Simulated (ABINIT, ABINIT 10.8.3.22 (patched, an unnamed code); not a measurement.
## KMgF3 (Pm-3m): one start, several treatments of the self-energy

Aim: compare treatments of exchange, screening and correlation for the gap of KMgF3 (Pm-3m).

Main program and level: ABINIT 10.8.3.22 (patched build); PBE and many-body steps on it, plane waves.

## (1) The starting structure

It takes space group Pm-3m (No. 221, cubic). Conventional cell: a = 3.986 Å, b = 3.986 Å, c = 3.986 Å, α = 90.00°, β = 90.00°, γ = 90.00°. Nearest to K lie 12 F at 2.82 Å. Mg has 6 F at 1.99 Å nearest. Nearest to F lie 2 Mg at 1.99 Å and 4 K at 2.82 Å. Farther neighbours and most contacts between anions are not listed.

As a file:

```cif
data_structure
_symmetry_space_group_name_H-M 'P 1'
_symmetry_Int_Tables_number 1
_cell_length_a 3.9859
_cell_length_b 3.9859
_cell_length_c 3.9859
_cell_angle_alpha 90.000
_cell_angle_beta 90.000
_cell_angle_gamma 90.000
_cell_volume 63.33
loop_
_atom_site_label
_atom_site_type_symbol
_atom_site_fract_x
_atom_site_fract_y
_atom_site_fract_z
_atom_site_occupancy
K1 K 0.50000 0.50000 0.50000 1
Mg2 Mg 0.00000 0.00000 0.00000 1
F3 F 0.50000 0.00000 0.00000 1
F4 F 0.00000 0.50000 0.00000 1
F5 F 0.00000 0.00000 0.50000 1
```

The cell and positions come from the Crystallography Open Database and are kept as given unless a step says otherwise.

## (2) Empty states on the mesh, 2×2×2 mesh, 134 bands

This step: ABINIT 10.8.3.22 (patched build); DFT, PBE, plane waves, norm-conserving pseudopotentials.

The sums over transitions need many empty states on a uniform mesh; this step solves for them.

run.abi

```
acell 3*1.0 Angstrom
rprim 
  3.985900000000 0.000000000000 0.000000000000
  0.000000000000 3.985900000000 0.000000000000
  0.000000000000 0.000000000000 3.985900000000
ntypat 3
znucl 19 12 9
natom 5
typat 1 2 3 3 3
xred 
  0.500000000000 0.500000000000 0.500000000000
  0.000000000000 0.000000000000 0.000000000000
  0.500000000000 0.000000000000 0.000000000000
  0.000000000000 0.500000000000 0.000000000000
  0.000000000000 0.000000000000 0.500000000000
pp_dirpath "pseudos"
pseudos "K.upf, Mg.upf, F.upf"
ecut 38
ngkpt 2 2 2
nshiftk 1
shiftk 0 0 0
kptopt 1
chksymbreak 0
iscf -2
irdden 1
istwfk *1
nband 134
nbdbuf 12
tolwfr 1e-09
nstep 60
prtvol 0
indata_prefix "in"
outdata_prefix "out"
tmpdata_prefix "tmp"
```

Launch:

```console
$ abinit run.abi > log
```

Numbers of over 12 decimals in the logs are rounded to 6 here.

What it wrote:

```text
.Version 10.8.3.22 of ABINIT. v10.8.2 released Aug 2026.

 Symmetries : space group Pm -3 m (#221); Bravais cP (primitive cubic)
[... echo of the input left out ...]
== DATASET  1 ==================================================================
-   mpi_nproc: 1, omp_nthreads: -1 (-1 if OMP is not activated)

--- !DatasetInfo
iteration_state: {dtset: 1, }
dimensions: {natom: 5, nkpt: 4, mband: 134, nsppol: 1, nspinor: 1, nspden: 1, mpw: 4801, }
cutoff_energies: {ecut:  38.0, pawecutdg:  -1.0, }
[...]
2.68626    2.73783    2.75186    2.80872    2.80872    2.86245    2.86245    2.86245
   2.86510    2.86510    2.86510    3.01706    3.01706    3.01706    3.04158    3.04265
   3.04266    3.07573    3.07576    3.07584    3.13209    3.13412
 prteigrs : prtvol=0 or 1, do not print more k-points.

== END DATASET(S) ==============================================================
================================================================================

 -outvars: echo values of variables after computation  --------
            nband         134
             nkpt           4
          spgroup         221
 [... the other variables as echoed above ...]

 Calculation completed.
```

It took 67 s on 1 MPI rank of Arm Neoverse V2, shared host; peak memory 0.11 GiB.

This step gave:

```yaml
gap: 7.354 eV
k_of_the_valence_top: 0.5, 0.5, 0.5
k_of_the_conduction_bottom: 0, 0, 0
least_direct_gap: 7.679 eV
k_points_computed: 4
lowest_point_of_the_top_converged_band_above_the_valence_top: 75.4994 eV
```

On this mesh the gap is 7.354 eV.

The density comes from a self-consistent run that is not shown.

## (3) Screening, 2×2×2 mesh, 61 bands, screening to 114.3 eV

The RPA dielectric matrix is built and inverted for each q.

This step: RPA screening on PBE, plane waves, norm-conserving pseudopotentials.

run.abi, as its differences from that of step 2:

```diff
@@ -23,10 +23,11 @@
 chksymbreak 0
-iscf -2
-irdden 1
 istwfk *1
-nband 134
-nbdbuf 12
-tolwfr 1e-09
-nstep 60
-prtvol 0
+occopt 1
+irdwfk 1
+optdriver 3
+nband 61
+ecuteps 4.2
+inclvkb 2
+awtr 1
+symchi 1
 indata_prefix "in"
```

Launch:

```console
$ abinit run.abi > log
```

What it wrote:

```text
.Version 10.8.3.22 of ABINIT. v10.8.2 released Aug 2026.

 Symmetries : space group Pm -3 m (#221); Bravais cP (primitive cubic)
[... echo of the input left out ...]
== DATASET  1 ==================================================================
-   mpi_nproc: 1, omp_nthreads: -1 (-1 if OMP is not activated)

--- !DatasetInfo
iteration_state: {dtset: 1, }
dimensions: {natom: 5, nkpt: 4, mband: 61, nsppol: 1, nspinor: 1, nspden: 1, mpw: 4801, }
cutoff_energies: {ecut:  38.0, pawecutdg:  -1.0, }
electrons: {nelect:   4.00000000E+01, charge:   0.00000000E+00, occopt:   1.00000000E+00, tsmear:   1.00000000E-02, }

 SCREENING: Calculation of the susceptibility and dielectric matrices

 Based on a program developped by R.W. Godby, V. Olevano, G. Onida, and L. Reining.
 Incorporated in ABINIT by V. Olevano, G.-M. Rignanese, and M. Torrent.
.Using double precision arithmetic ; gwpc =  8

[... cell and pseudopotentials left out ...]
--------------------------------------------------------------------------------

 ==== K-mesh for the wavefunctions ====
 Number of points in the irreducible wedge :     4
[... list of points left out ...]
 Together with 48 symmetry operations and time-reversal symmetry
 yields     8 points in the full Brillouin Zone.

 ==== Q-mesh for the screening function ====
 Number of points in the irreducible wedge :     4
[... list of points left out ...]
 Together with 48 symmetry operations and time-reversal symmetry
 yields     8 points in the full Brillouin Zone.

 setmesh: FFT mesh size selected  =    27x   27x   27
          total number of points  =        19683

 vcoul_init : cutoff-mode = AUXILIARY_FUNCTION
 q-points for optical limit:   1
     1)      0.000010    0.000020    0.000030

- screening: taking advantage of time-reversal symmetry
- Maximum band index for partially occupied states nbvw = 20
- Remaining bands to be divided among processors   nbcw = 41
- Number of bands treated by each node ~41

 Number of electrons calculated from density =   40.0000; Expected =   40.0000
 average of density, n =  0.093602
 r_s =    1.3663
 omega_plasma =   29.5119 [eV]

 calculating chi0 at frequencies [eV] :
  1    0.000000E+00    0.000000E+00
  2    0.000000E+00    2.951194E+01

--------------------------------------------------------------------------------
  q-point number  1        q = ( 0.000000, 0.000000, 0.000000) [r.l.u.]
--------------------------------------------------------------------------------
[... chi0 elements left out ...]
 For q-point:  0.000010 0.000020 0.000030
  dielectric constant =   2.0149
  dielectric constant without local fields =   2.1493

  Average fulfillment of the sum rule on Im[epsilon] for q-point    1 :     30.43  [%]
[... wings left out ...]
  q-point number  2        q = ( 0.500000, 0.000000, 0.000000) [r.l.u.]
--------------------------------------------------------------------------------
[... chi0 elements left out ...]
  Average fulfillment of the sum rule on Im[epsilon] for q-point    2 :     38.22  [%]

 [... 2 further q-points ...]
```

Run time: 14 s. Hardware: 1 MPI rank; peak memory 0.21 GiB.

This step gave:

- ε∞ with local fields, on this mesh, along the program's q direction: 2.015
- the same without local fields: 2.149
- plasma frequency: 29.51 eV
- plane waves in the screening matrix: 179

Local fields lower ε∞ by 6 %. On a Γ-centred mesh this coarse the value itself is usually too large, while a short band sum pulls it down.

## (4) G0W0, Godby-Needs plasmon pole

The self-energy is evaluated for the states that the input lists, and the levels follow from it, in one-shot runs by the linearised quasiparticle equation.

This step: G0W0 on PBE, plane waves, norm-conserving pseudopotentials.

run.abi, as its differences from that of step 3:

```diff
@@ -26,8 +26,17 @@
 irdwfk 1
-optdriver 3
+optdriver 4
 nband 61
+gwcalctyp 0
+ecutsigx 38
+symsigma 1
+nkptgw 2
+kptgw 
+  0.5000000000 0.5000000000 0.5000000000
+  0.0000000000 0.0000000000 0.0000000000
+bdgw 
+  18 23
+  18 23
 ecuteps 4.2
-inclvkb 2
-awtr 1
-symchi 1
+irdscr 1
+ppmodel 1
 indata_prefix "in"
```

Launch:

```console
$ abinit run.abi > log
```

What it wrote:

```text
.Version 10.8.3.22 of ABINIT. v10.8.2 released Aug 2026.

 Symmetries : space group Pm -3 m (#221); Bravais cP (primitive cubic)
[... echo of the input left out ...]
== DATASET  1 ==================================================================
-   mpi_nproc: 1, omp_nthreads: -1 (-1 if OMP is not activated)

--- !DatasetInfo
iteration_state: {dtset: 1, }
dimensions: {natom: 5, nkpt: 4, mband: 61, nsppol: 1, nspinor: 1, nspden: 1, mpw: 4801, }
cutoff_energies: {ecut:  38.0, pawecutdg:  -1.0, }
electrons: {nelect:   4.00000000E+01, charge:   0.00000000E+00, occopt:   1.00000000E+00, tsmear:   1.00000000E-02, }

 SIGMA: Calculation of the GW corrections

 Based on a program developped by R.W. Godby, V. Olevano, G. Onida, and L. Reining.
 Incorporated in ABINIT by V. Olevano, G.-M. Rignanese, and M. Torrent.
.Using double precision arithmetic ; gwpc =  8

[... cell and pseudopotentials left out ...]
--------------------------------------------------------------------------------

 ==== K-mesh for the wavefunctions ====
 Number of points in the irreducible wedge :     4
[... list of points left out ...]
 Together with 48 symmetry operations and time-reversal symmetry
 yields     8 points in the full Brillouin Zone.

 ==== Q-mesh for screening function ====
 Number of points in the irreducible wedge :     4
[... list of points left out ...]
 Together with 48 symmetry operations and time-reversal symmetry
 yields     8 points in the full Brillouin Zone.

 vcoul_init : cutoff-mode = AUXILIARY_FUNCTION
 q-points for optical limit:   1
     1)      0.000010    0.000020    0.000030
 setmesh: FFT mesh size selected  =    45x   45x   45
          total number of points  =        91125

 Number of electrons calculated from density =   40.0000; Expected =   40.0000
 average of density, n =  0.093602
 r_s =    1.3663
 omega_plasma =   29.5119 [eV]

 === KS Band Gaps ===
  >>>> For spin  1
   Minimum direct gap =   7.6793 [eV], located at k-point      :   0.0000  0.0000  0.0000
   Fundamental gap    =   7.3534 [eV], Top of valence bands at :   0.5000  0.5000  0.5000
                                       Bottom of conduction at :   0.0000  0.0000  0.0000
 SIGMA fundamental parameters:
 PLASMON POLE MODEL  1
 number of plane-waves for SigmaX                 4801
 number of plane-waves for SigmaC and W            179
 number of plane-waves for wavefunctions          4801
 number of bands                                    61
 number of independent spin polarizations            1
 number of spinorial components                      1
 number of k-points in IBZ                           4
 number of q-points in IBZ                           4
 number of symmetry operations                      48
 number of k-points in BZ                            8
 number of q-points in BZ                            8
 number of frequencies for dSigma/dE                 9
 frequency step for dSigma/dE [eV]                0.25
 number of omega for Sigma on real axis              0
 max omega for Sigma on real axis  [eV]           0.00
 zcut for avoiding poles [eV]                     0.10

 EPSILON^-1 parameters (SCR file):
 dimension of the eps^-1 matrix on file            179
 dimension of the eps^-1 matrix used               179
 number of plane-waves for wavefunctions          4801
 number of bands                                    61
 number of q-points in IBZ                           4
 number of frequencies                               2
 number of real frequencies                          1
 number of imag frequencies                          1

 matrix elements of self-energy operator (all in [eV])

 Perturbative Calculation

--- !SelfEnergy_ee
iteration_state: {dtset: 1, }
kpoint     : [   0.500,    0.500,    0.500, ]
spin       : 1
KS_gap     :   10.483
QP_gap     :   15.193
Delta_QP_KS:    4.709
data: !SigmaeeData |
     Band     E0 <VxcDFT>   SigX SigC(E0)      Z dSigC/dE  Sig(E)    E-E0       E
       18   0.825 -22.989 -30.354   5.043   0.829  -0.206 -24.914  -1.925  -1.100
       19   0.825 -22.989 -30.354   5.043   0.829  -0.206 -24.914  -1.925  -1.100
       20   0.825 -22.989 -30.354   5.043   0.829  -0.206 -24.914  -1.925  -1.100
       21  11.308 -11.314  -5.632  -2.583   0.898  -0.113  -8.530   2.784  14.092
       22  11.308 -11.314  -5.632  -2.583   0.898  -0.113  -8.530   2.784  14.092
       23  11.308 -11.314  -5.632  -2.583   0.898  -0.113  -8.530   2.784  14.092

--- !SelfEnergy_ee
iteration_state: {dtset: 1, }
kpoint     : [   0.000,    0.000,    0.000, ]
spin       : 1
KS_gap     :    7.679
QP_gap     :   11.495
Delta_QP_KS:    3.816
data: !SigmaeeData |
     Band     E0 <VxcDFT>   SigX SigC(E0)      Z dSigC/dE  Sig(E)    E-E0       E
[...]
21   8.179 -10.716  -6.020  -2.635   0.899  -0.113  -8.863   1.853  10.031
       22  10.942 -10.106  -4.678  -2.546   0.901  -0.109  -7.508   2.598  13.540
       23  10.942 -10.106  -4.678  -2.546   0.901  -0.109  -7.508   2.598  13.540

== END DATASET(S) ==============================================================
================================================================================

 -outvars: echo values of variables after computation  --------
           etotal      0.0000000000E+00
            nband          61
             nkpt           4
          spgroup         221
 [... the other variables as echoed above ...]

 Calculation completed.
```

Wall time 7.1 s (1 MPI rank); peak memory 0.26 GiB.

This step gave:

```
G0W0 gap on the points computed              : 11.13 eV
starting gap on the mesh                     : 7.354 eV
k of the valence top                         : 0.5, 0.5, 0.5
k of the conduction bottom                   : 0, 0, 0
Z at the valence top                         : 0.829
Z at the conduction bottom                   : 0.899
least direct G0W0 gap on the computed points : 11.50 eV
```

The gap on the mesh goes from 7.35 eV to 11.13 eV, a correction of +3.78 eV.

## (5) G0W0, Hybertsen-Louie plasmon pole

run.abi, as its differences from that of step 4:

```diff
@@ -40,3 +40,3 @@
 irdscr 1
-ppmodel 1
+ppmodel 2
 indata_prefix "in"
```

Launch:

```console
$ abinit run.abi > log
```

What it wrote:

```text
.Version 10.8.3.22 of ABINIT. v10.8.2 released Aug 2026.

 Symmetries : space group Pm -3 m (#221); Bravais cP (primitive cubic)
[... echo of the input left out ...]
== DATASET  1 ==================================================================
-   mpi_nproc: 1, omp_nthreads: -1 (-1 if OMP is not activated)

--- !DatasetInfo
iteration_state: {dtset: 1, }
dimensions: {natom: 5, nkpt: 4, mband: 61, nsppol: 1, nspinor: 1, nspden: 1, mpw: 4801, }
cutoff_energies: {ecut:  38.0, pawecutdg:  -1.0, }
electrons: {nelect:   4.00000000E+01, charge:   0.00000000E+00, occopt:   1.00000000E+00, tsmear:   1.00000000E-02, }

 SIGMA: Calculation of the GW corrections

 Based on a program developped by R.W. Godby, V. Olevano, G. Onida, and L. Reining.
 Incorporated in ABINIT by V. Olevano, G.-M. Rignanese, and M. Torrent.
.Using double precision arithmetic ; gwpc =  8

[... cell and pseudopotentials left out ...]
--------------------------------------------------------------------------------

 ==== K-mesh for the wavefunctions ====
 Number of points in the irreducible wedge :     4
[... list of points left out ...]
 Together with 48 symmetry operations and time-reversal symmetry
 yields     8 points in the full Brillouin Zone.

 ==== Q-mesh for screening function ====
 Number of points in the irreducible wedge :     4
[... list of points left out ...]
 Together with 48 symmetry operations and time-reversal symmetry
 yields     8 points in the full Brillouin Zone.

 vcoul_init : cutoff-mode = AUXILIARY_FUNCTION
 q-points for optical limit:   1
     1)      0.000010    0.000020    0.000030
 setmesh: FFT mesh size selected  =    45x   45x   45
          total number of points  =        91125

 Number of electrons calculated from density =   40.0000; Expected =   40.0000
[...]
number of omega for Sigma on real axis              0
 max omega for Sigma on real axis  [eV]           0.00
 zcut for avoiding poles [eV]                     0.10

 EPSILON^-1 parameters (SCR file):
 dimension of the eps^-1 matrix on file            179
 dimension of the eps^-1 matrix used               179
 number of plane-waves for wavefunctions          4801
 number of bands                                    61
 number of q-points in IBZ                           4
 number of frequencies                               2
 number of real frequencies                          1
 number of imag frequencies                          1

 matrix elements of self-energy operator (all in [eV])

 Perturbative Calculation

--- !SelfEnergy_ee
iteration_state: {dtset: 1, }
kpoint     : [   0.500,    0.500,    0.500, ]
spin       : 1
KS_gap     :   10.483
QP_gap     :   15.814
Delta_QP_KS:    5.331
data: !SigmaeeData |
     Band     E0 <VxcDFT>   SigX SigC(E0)      Z dSigC/dE  Sig(E)    E-E0       E
       18   0.825 -22.989 -30.354   4.503   0.899  -0.112 -25.562  -2.574  -1.748
       19   0.825 -22.989 -30.354   4.503   0.899  -0.112 -25.562  -2.574  -1.748
       20   0.825 -22.989 -30.354   4.503   0.899  -0.112 -25.562  -2.574  -1.748
[...]
--- !SelfEnergy_ee
iteration_state: {dtset: 1, }
kpoint     : [   0.000,    0.000,    0.000, ]
spin       : 1
KS_gap     :    7.679
QP_gap     :   11.992
Delta_QP_KS:    4.313
data: !SigmaeeData |
     Band     E0 <VxcDFT>   SigX SigC(E0)      Z dSigC/dE  Sig(E)    E-E0       E
[...]
22  10.942 -10.106  -4.678  -2.678   0.934  -0.070  -7.537   2.570  13.511
       23  10.942 -10.106  -4.678  -2.678   0.934  -0.070  -7.537   2.570  13.511

== END DATASET(S) ==============================================================
================================================================================

 -outvars: echo values of variables after computation  --------
           etotal      0.0000000000E+00
            nband          61
             nkpt           4
          spgroup         221
 [... the other variables as echoed above ...]

 Calculation completed.
```

Wall time 7 s (1 MPI rank); peak memory 0.26 GiB.

Numbers from this step:

```
G0W0 gap on the points computed              : 11.66 eV
starting gap on the mesh                     : 7.354 eV
k of the valence top                         : 0.5, 0.5, 0.5
k of the conduction bottom                   : 0, 0, 0
Z at the valence top                         : 0.899
Z at the conduction bottom                   : 0.932
least direct G0W0 gap on the computed points : 11.99 eV
```

Against G0W0 in ABINIT (2×2×2 mesh, 61 bands, screening to 114.3 eV, Godby-Needs plasmon pole), the gap moves by +0.526 eV.

## (6) G0W0, von der Linden-Horsch plasmon pole

run.abi, as its differences from that of step 5:

```diff
@@ -40,3 +40,3 @@
 irdscr 1
-ppmodel 2
+ppmodel 3
 indata_prefix "in"
```

Launch:

```console
$ abinit run.abi > log
```

What it wrote:

```text
.Version 10.8.3.22 of ABINIT. v10.8.2 released Aug 2026.

 Symmetries : space group Pm -3 m (#221); Bravais cP (primitive cubic)
[... echo of the input left out ...]
== DATASET  1 ==================================================================
-   mpi_nproc: 1, omp_nthreads: -1 (-1 if OMP is not activated)

--- !DatasetInfo
iteration_state: {dtset: 1, }
dimensions: {natom: 5, nkpt: 4, mband: 61, nsppol: 1, nspinor: 1, nspden: 1, mpw: 4801, }
cutoff_energies: {ecut:  38.0, pawecutdg:  -1.0, }
[...]
Band     E0 <VxcDFT>   SigX SigC(E0)      Z dSigC/dE  Sig(E)    E-E0       E
[...]
22  10.942 -10.106  -4.678  -2.671   0.943  -0.060  -7.507   2.600  13.542
       23  10.942 -10.106  -4.678  -2.671   0.943  -0.060  -7.507   2.600  13.542

== END DATASET(S) ==============================================================
================================================================================

 -outvars: echo values of variables after computation  --------
           etotal      0.0000000000E+00
            nband          61
             nkpt           4
          spgroup         221
 [... the other variables as echoed above ...]

 Calculation completed.
```

Elapsed: 4.8 s, on 1 MPI rank; peak memory 0.26 GiB.

This step gave:

* G0W0 gap on the points computed: 11.28 eV
* starting gap on the mesh: 7.354 eV
* k of the valence top: 0.5, 0.5, 0.5
* k of the conduction bottom: 0, 0, 0
* least direct G0W0 gap on the computed points: 11.65 eV

Against G0W0 in ABINIT (2×2×2 mesh, 61 bands, screening to 114.3 eV, Godby-Needs plasmon pole), the gap moves by +0.148 eV.

(Part 1 of 2 ends here.)

[Paths, hosts, dates, memory and timing lines, banners, echoed tables and standing remarks are left out of the program output.]

[Logs are printed without paths, hosts, clocks, repeated set-up lines and the standing remarks that a program may print on its own settings, such as how far it seeks lower states.]

[Runs of the session that timed out or met a known fault of the program may be left out.]

[Hosts, paths, dates, database ids (printed as entryN), source tags and the programs' standing remarks are cut or masked in the printed files.]

[G0W0 gaps are taken among the corrected bands and points alone; a level outside them can change the order at an edge.]

[Where the unnamed code stands beside ABINIT at settings called matched, ABINIT's density can come from a denser mesh and the files from another edition; pairs whose starting gaps differed by over 0.03 eV were left out, so agreement reads better than it is.]
